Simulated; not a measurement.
# From LDA to G0W0: LiMgN (Pnma)

How far does one-shot GW move the LDA gap of LiMgN (Pnma)?

Calculated with an electronic-structure code; LDA, then G0W0 on it, plane waves, PAW.

### 1. Starting point

The structure is orthorhombic, space group Pnma (No. 62). Conventional cell: a = 7.159 Å, b = 3.507 Å, c = 5.014 Å, α = 90.00°, β = 90.00°, γ = 90.00°. Nearest to Li lie 4 N at 2.14 to 2.42 Å and 2 Li at 2.24 Å. Nearest to Mg lie 4 N at 2.09 to 2.17 Å. Nearest to N lie 4 Mg at 2.09 to 2.17 Å and 4 Li at 2.14 to 2.42 Å. Farther neighbours and most contacts between anions are not listed.

The cell and positions come from the Crystallography Open Database and are kept as given unless a step says otherwise. The default PAW set here is soft_2. Its files were made with PBE.

### 2. The LDA band structure

Levels along a band path and on the mesh show where this functional puts the band edges.

This step: DFT, LDA, plane waves, PAW.

The input, input.yaml:

```yaml
crystal:
  lattice:
    - [7.1586, 0.0, 0.0]
    - [0.0, 3.50691, 0.0]
    - [0.0, 0.0, 5.01424]
  atoms:
    - { symbol: Li, position: [0.0948, 0.25, 0.5281] }
    - { symbol: Li, position: [0.4052, 0.75, 0.0281] }
    - { symbol: Li, position: [0.5948, 0.25, 0.9719] }
    - { symbol: Li, position: [0.9052, 0.75, 0.4719] }
    - { symbol: Mg, position: [0.1442, 0.25, 0.0203] }
    - { symbol: Mg, position: [0.3558, 0.75, 0.5203] }
    - { symbol: Mg, position: [0.6442, 0.25, 0.4797] }
    - { symbol: Mg, position: [0.8558, 0.75, 0.9797] }
    - { symbol: "N", position: [0.3792, 0.25, 0.269] }
    - { symbol: "N", position: [0.1208, 0.75, 0.769] }
    - { symbol: "N", position: [0.8792, 0.25, 0.231] }
    - { symbol: "N", position: [0.6208, 0.75, 0.731] }
kpoints:
  mp_grid: { grid: [4, 6, 6] }
  band_path:
    path:
      - [[0.0, 0.0, 0.0], [0.5, 0.0, 0.0], [0.5, 0.5, 0.0], [0.0, 0.5, 0.0], [0.0, 0.0, 0.0], [0.0, 0.0, 0.5], [0.5, 0.0, 0.5], [0.5, 0.5, 0.5], [0.0, 0.5, 0.5], [0.0, 0.0, 0.5]]
      - [[0.5, 0.0, 0.0], [0.5, 0.0, 0.5]]
      - [[0.0, 0.5, 0.0], [0.0, 0.5, 0.5]]
      - [[0.5, 0.5, 0.0], [0.5, 0.5, 0.5]]
    npoints: 10
hamiltonian:
  xc: lda
scf:
  occupations: { method: fermi_dirac, width: 0.02 }
  n_extra_bands: 8
output:
  eigenvalues: true
  write_density: true
  write_potential: true
  elf: true
  volumetric_format: npy
```

The run is started by

```console
dft run input.yaml --threads 3 --pin off --max-ram 92160MiB --backend cuda --events-out ev --progress --plain --runs-dir out --devices 1 --max-vram 13GiB
```

Numbers of over 12 decimals in the logs are rounded to 6 here.

What it wrote:

```text
scf.n_extra_bands = 8 over 36 filled bands (N_el = 72.0): the run solves 44 bands
GPUs: using 1 of 1 available (devices: 1).
Engine: dft, x86_64-unknown-linux-gnu
Pseudopotentials: kind: paw
Pseudopotential: Li, paw, valence charge 3, recommended cutoff 420 eV (normal), Li.paw
Pseudopotential: Mg, paw, valence charge 10, recommended cutoff 420 eV (normal), Mg.paw
Pseudopotential: N, paw, valence charge 5, recommended cutoff 420 eV (normal), N.paw
Functional definition: SPW92
  exchange = slater_x
  correlation = pw_c
device memory: the entry about to start is reckoned to put 3.7 GiB on a device that reports 34.7 GiB free (of which the cap on the GPU budget leaves the run 13.0 GiB)
GPU FFT provider: cuFFT
GPU libraries: cuBLAS 13.8.2, cuFFT 12.4.0, cuSOLVER 12.3.4
Crystal: 12 atoms, lattice volume = 125.880 Å³
Basis set: ecut = 420 eV, 2469 PW (Γ)
Bands: 44, of which v1, the nominal top of the filled ones, is band 36 counted from 1 (35 counted from 0)
Symmetry: 8 space group operations
Space group: Pnma (ITA 62), of the structure as read, at distance tolerance 5.0e-5 Å
k-points: 48 of 144
Non-local potential: Li, projectors of the file, l = 0: 3, l = 1: 2, l = 2: 1
Non-local potential: Mg, projectors of the file, l = 0: 3, l = 1: 2, l = 2: 1
Non-local potential: N, projectors of the file, l = 0: 2, l = 1: 2, l = 2: 1
PAW form: soft (Blöchl's): semilocal exchange-correlation on the pseudo side does not see the compensation charge
PAW frozen core: Mg, regenerated for the run's functional, and the local potential with it (the file was generated under x = pbe(κ = 0.804, μ = 0.219515), c = pbe(β = 0.066725))
PAW frozen core: N, regenerated for the run's functional, and the local potential with it (the file was generated under x = pbe(κ = 0.804, μ = 0.219515), c = pbe(β = 0.066725))
PAW one-centre angular grid: Li, 110 points (default); XC on 64 Gauss nodes
PAW one-centre angular grid: Mg, 110 points (default); XC on 64 Gauss nodes
PAW one-centre angular grid: N, 110 points (default); XC on 64 Gauss nodes
Initial density: superposition of atomic densities (neutral atoms: chi_scale 0, normalization atom), corrected by the library's trained network
Initial wavefunctions: pseudopotential atomic-orbital guess
GPU buffer pool allocated for 41472 grid points (all kernels)
GPU transforms: local potential and band sums: pruned to the plane-wave sphere, on 48×24×36
Functional: x = slater, c = lda
SCF iter   1: F=—  HF=-9917.817348 eV  |F-HF|=—  |Δ(HF+E_count)|=         —  Δρ=1.10e-2  dr2=1.35e-1  ethr=1.77e-3  ⟨swp⟩=9.4  Hψ=9096  notcnv=0
preconditioner: auto → Resta (q_TF=auto, 2.486 Å⁻¹)  ε∞=4.4  [insulator: Δε(μ)=2.198 eV  Ē_g=10.159 eV  σ=0.020 eV  W_gap=1.00  n_scr=32 (ndim 8)  ℏωp=18.7 eV  f_vac=0.000  D(μ)=0.00/eV (n_scr^D=0)  ε∞_Penn≈4.4]
SCF iter   2: F=—  HF=-9917.755939 eV  |F-HF|=—  |Δ(HF+E_count)|=   6.14e-2  Δρ=3.75e-3  dr2=5.87e-3  ethr=1.87e-4  ⟨swp⟩=3.0  Hψ=4382  notcnv=0  defer=192
SCF iter   3: F=—  HF=-9917.750225 eV  |F-HF|=—  |Δ(HF+E_count)|=   5.71e-3  Δρ=1.30e-3  dr2=1.90e-3  ethr=8.15e-6  ⟨swp⟩=2.0  Hψ=3840  notcnv=0  defer=192
SCF iter   4: F=—  HF=-9917.749774 eV  |F-HF|=—  |Δ(HF+E_count)|=   4.51e-4  Δρ=3.97e-4  dr2=1.19e-4  ethr=2.64e-6  ⟨swp⟩=2.0  Hψ=3456  notcnv=0  defer=192
SCF iter   5: F=—  HF=-9917.749495 eV  |F-HF|=—  |Δ(HF+E_count)|=   2.79e-4  Δρ=5.67e-5  dr2=4.57e-6  ethr=1.66e-7  ⟨swp⟩=2.0  Hψ=2688  notcnv=0  defer=192
SCF iter   6: F=—  HF=-9917.749833 eV  |F-HF|=—  |Δ(HF+E_count)|=   3.37e-4  Δρ=1.37e-5  dr2=3.21e-7  ethr=6.35e-9  ⟨swp⟩=2.0  Hψ=3458  notcnv=0  defer=192
SCF iter   7: F=-9917.749833 eV  HF=-9917.749833 eV  |F-HF|=7.09e-11  |Δ(HF+E_count)|=   3.03e-8  Δρ=1.82e-6  dr2=4.81e-9  ethr=1.39e-10  ⟨swp⟩=7.7  Hψ=5769  notcnv=0
SCF 1 converged in 7 iterations: F = -9917.749833 eV  dr2 = 4.81e-9
  greatest PAW one-centre occupation: 1.000 electrons in one spin orbital (limit 2), on the Mg atom at site 5 (counted from 0), in its partial waves of l = 1
device memory: the entry about to start is reckoned to put 2.0 GiB on a device that reports 34.7 GiB free (of which the cap on the GPU budget leaves the run 13.0 GiB)
NSCF: frozen V_eff on 124 k-points
SCF converged after 7 iterations
Free energy (F): -9917.749833 eV
Harris-Foulkes:  -9917.749833 eV  (|F-HF|=7.09e-11)
Internal energy: -9917.749833 eV  (E = F + TS)
E sigma→0 (E₀):  -9917.749833 eV
Fermi energy:    6.899860 eV
--- Per-component energies (eV) ---
  E_band       = -1607.648375
  E_kinetic    = 918.420067
  E_local      = -7385.491946  (includes V_loc(G=0)·N_el)
  E_nonlocal   = 438.287553
  E_hartree    = 2585.330720
  E_xc         = -402.179783
  E_vxc        = -517.884671  (∫ρ·V_xc dr)
  E_paw        = -1626.322693  (= ΣΔE_a)
  E_vpaw       = -231.640191  (= ΣTr[D̂ρ^β])
  E_aug_tail   = 0.000385  (compensation charges beyond the density's cutoff)
  E_ewald      = -4446.716229
  E_core_change = 0.922094  (= ΣΔE_core)
  E_smearing   = -0.000000  (= −TS)
  E_closure    = -0.000000  (closes the sum)
  Σ components = -9917.749833   (vs F -9917.749833, Δ=0.00e0)
--- Band table (eV; the first three rows and the last of 48) ---
  k-point 0: bands = [... 32 lower, 5.3750, 5.6401, 5.6422, 5.7224, 8.0695, 8.0942, 11.1678, 11.3582, ... 4 higher]
  k-point 1: bands = [... 32 lower, 5.2791, 5.3677, 5.5266, 5.6123, 8.3421, 8.5565, 11.2466, 11.5516, ... 4 higher]
  k-point 2: bands = [... 32 lower, 5.2351, 5.2363, 5.3298, 5.3419, 9.0203, 9.3239, 11.4588, 11.9595, ... 4 higher]
  k-point 47: bands = [... 32 lower, 4.8451, 4.8451, 4.8451, 4.8451, 11.0301, 11.0301, 11.0301, 11.0301, ... 4 higher]
```

The job ended after 7.9 s (1 × NVIDIA H100 80GB HBM3 (shared by 6 runs) with 3 threads of AMD EPYC 7R13 (Zen 3), shared host; peak memory 1 GiB; 12 s of CPU time).

Numbers from this step:

| Quantity | Value |
| --- | --- |
| filled bands | 36 |
| gap | 2.347 eV |
| valence top at | Γ |
| conduction bottom at | Γ |
| least direct gap | 2.347 eV |

Over mesh and path the gap is 2.347 eV, direct, at k = Γ.

The electronic bands at the labelled points (eV, zero at the top of the highest nominally filled band):

| point | band 33 | band 34 | band 35 | band 36 | band 37 | band 38 | band 39 | band 40 |
| --- | --- | --- | --- | --- | --- | --- | --- | --- |
| Γ | -0.35 | -0.08 | -0.08 | 0.00 | 2.35 | 2.37 | 5.45 | 5.64 |
| halfway | -0.62 | -0.20 | -0.19 | -0.01 | 2.88 | 2.96 | 4.91 | 5.05 |
| X | -0.52 | -0.52 | -0.06 | -0.06 | 3.96 | 3.96 | 3.97 | 3.97 |
| halfway | -0.81 | -0.81 | -0.72 | -0.72 | 3.89 | 3.89 | 4.58 | 4.58 |
| S | -1.17 | -1.17 | -1.17 | -1.17 | 3.77 | 3.77 | 3.77 | 3.77 |
| halfway | -1.30 | -1.30 | -0.75 | -0.75 | 2.78 | 2.78 | 4.96 | 4.96 |
| Y | -1.28 | -1.28 | -0.49 | -0.49 | 2.39 | 2.39 | 5.65 | 5.65 |
| halfway | -1.14 | -0.84 | -0.53 | -0.12 | 3.77 | 3.79 | 3.80 | 3.93 |
| Γ | -0.35 | -0.08 | -0.08 | 0.00 | 2.35 | 2.37 | 5.45 | 5.64 |
| halfway | -0.52 | -0.36 | -0.33 | -0.24 | 2.93 | 3.23 | 5.62 | 6.05 |
| Z | -0.43 | -0.43 | -0.35 | -0.35 | 3.86 | 3.86 | 5.98 | 5.98 |
| halfway | -0.48 | -0.48 | -0.39 | -0.39 | 4.15 | 4.15 | 5.74 | 5.74 |
| U | -0.59 | -0.59 | -0.46 | -0.46 | 4.57 | 4.57 | 5.34 | 5.34 |
| halfway | -0.47 | -0.47 | -0.46 | -0.46 | 5.30 | 5.30 | 5.78 | 5.78 |
| R | -0.88 | -0.88 | -0.88 | -0.88 | 5.31 | 5.31 | 5.31 | 5.31 |
| halfway | -0.69 | -0.69 | -0.60 | -0.60 | 4.75 | 4.75 | 6.20 | 6.20 |
| T | -0.50 | -0.50 | -0.40 | -0.40 | 4.57 | 4.57 | 5.90 | 5.90 |
| halfway | -0.60 | -0.60 | -0.56 | -0.56 | 4.78 | 4.78 | 5.39 | 5.39 |
| Z | -0.43 | -0.43 | -0.35 | -0.35 | 3.86 | 3.86 | 5.98 | 5.98 |
| jump to X | -0.52 | -0.52 | -0.06 | -0.06 | 3.96 | 3.96 | 3.97 | 3.97 |
| halfway | -0.24 | -0.24 | -0.22 | -0.22 | 4.15 | 4.15 | 4.55 | 4.55 |
| U | -0.59 | -0.59 | -0.46 | -0.46 | 4.57 | 4.57 | 5.34 | 5.34 |
| jump to Y | -1.28 | -1.28 | -0.49 | -0.49 | 2.39 | 2.39 | 5.65 | 5.65 |
| halfway | -0.89 | -0.89 | -0.43 | -0.43 | 3.35 | 3.35 | 5.89 | 5.89 |
| T | -0.50 | -0.50 | -0.40 | -0.40 | 4.57 | 4.57 | 5.90 | 5.90 |
| jump to S | -1.17 | -1.17 | -1.17 | -1.17 | 3.77 | 3.77 | 3.77 | 3.77 |

Valence density in the ac plane at fractional y = 0.250, with atoms of Li and Mg and N within 0.2 Å of it. It is the smooth field of the valence electrons, not physical close to the nuclei.

Values in e/Å³, 8 rows by 16 columns, each cell a mean:
```
 0  2  5  2  0  0  0  0  1  4  2  0  0  0  0  0
 0  0  0  0  0  0  0  0  0  0  0  0  0  0  0  0
 0  0  0  0  0  0  0  0  0  0  0  0  0  0  0  0
 1  5  3  0  0  0  0  0  0  4 12  4  0  0  0  0
 0  1  1  0  0  1  1  1  0  4 13  4  0  0  1  0
 0  0  0  0  1  3  3  2  0  0  0  0  1  2  3  1
 0  0  1  1  1  2  2  1  0  0  0  0  1  2  3  1
 0  6 19  6  0  0  0  0  0  3  2  0  0  0  1  0
```
Columns run along a (7.2 Å), rows up along c (5.0 Å). Atoms in or near the plane, at fractional coordinates: Li at (0.09, 0.53), Li at (0.59, 0.97), Mg at (0.14, 0.02), Mg at (0.64, 0.48), N at (0.38, 0.27), N at (0.88, 0.23).

Electrostatic potential energy in the ac plane at fractional y = 0.250, with atoms of Li and Mg and N within 0.2 Å of it. With pseudopotentials it is smooth inside the atoms' cores, unlike the true potential.

Ten even steps from '_' (-60 eV) to '@' (9 eV), each cell a mean:
```
%%**::..++%%@@@@@@@@##++==**@@@@@@@@@@@@
@@%%####%%@@@@@@@@@@%%####%%@@@@@@@@@@@@
@@@@@@@@@@@@@@@@@@@@@@@@@@@@@@@@@@@@@@@@
@@@@@@@@@@@@@@@@@@@@@@@@@@@@@@@@@@@@@@@@
@@%%%%@@@@@@@@@@@@@@@@@@%%%%%%@@@@@@@@@@
%%**++##@@@@@@@@@@@@@@##====**%%@@@@@@@@
##++==**@@@@@@@@@@@@%%++____--%%@@@@@@@@
%%****##@@@@@@@@@@@@%%++____--%%@@@@@@@@
@@@@%%@@@@@@%%++**%%@@##====**@@@@%%%%@@
@@@@@@@@@@@@++__..**@@@@%%%%@@@@**::--##
@@@@@@@@@@@@++....**@@@@@@@@@@@@==__..**
@@%%****%%@@%%****@@@@@@@@@@@@@@**::--##
@@**....==%%@@@@@@@@@@%%##%%@@@@@@%%%%@@
%%==____::%%@@@@@@@@%%++++##@@@@@@@@@@@@
```
Columns run along a (7.2 Å; values clipped at the 3rd and 97th percentile), rows up along c (5.0 Å). Atoms in or near the plane, at fractional coordinates: Li at (0.09, 0.53), Li at (0.59, 0.97), Mg at (0.14, 0.02), Mg at (0.64, 0.48), N at (0.38, 0.27), N at (0.88, 0.23).

(Continued in part 2 of 2.)

[Paths, hosts, dates, memory and timing lines, banners, echoed tables and standing remarks are left out of the program output.]

[Logs are printed without paths, hosts, clocks, repeated set-up lines and the standing remarks that a program may print on its own settings, such as how far it seeks lower states.]

[Runs of the session that timed out or met a known fault of the program may be left out.]

[Cells called generated may have been cut or substituted from an entry of the Crystallography Open Database or the Materials Project.]

[Hosts, paths, dates, database ids (printed as entryN), source tags and the programs' standing remarks are cut or masked in the printed files.]

[Where an RPA ε∞ is given, it is that of the G0W0 mesh and is not shown converged in it. Names of k-points follow the symmetry that the program found, which can be lower than the space group named. Band edges on a path are those of the sampled points; other points can move an edge, and change direct to indirect where valleys lie close.]

[Hybrid gaps are those of their k-mesh and are not shown converged in it.]
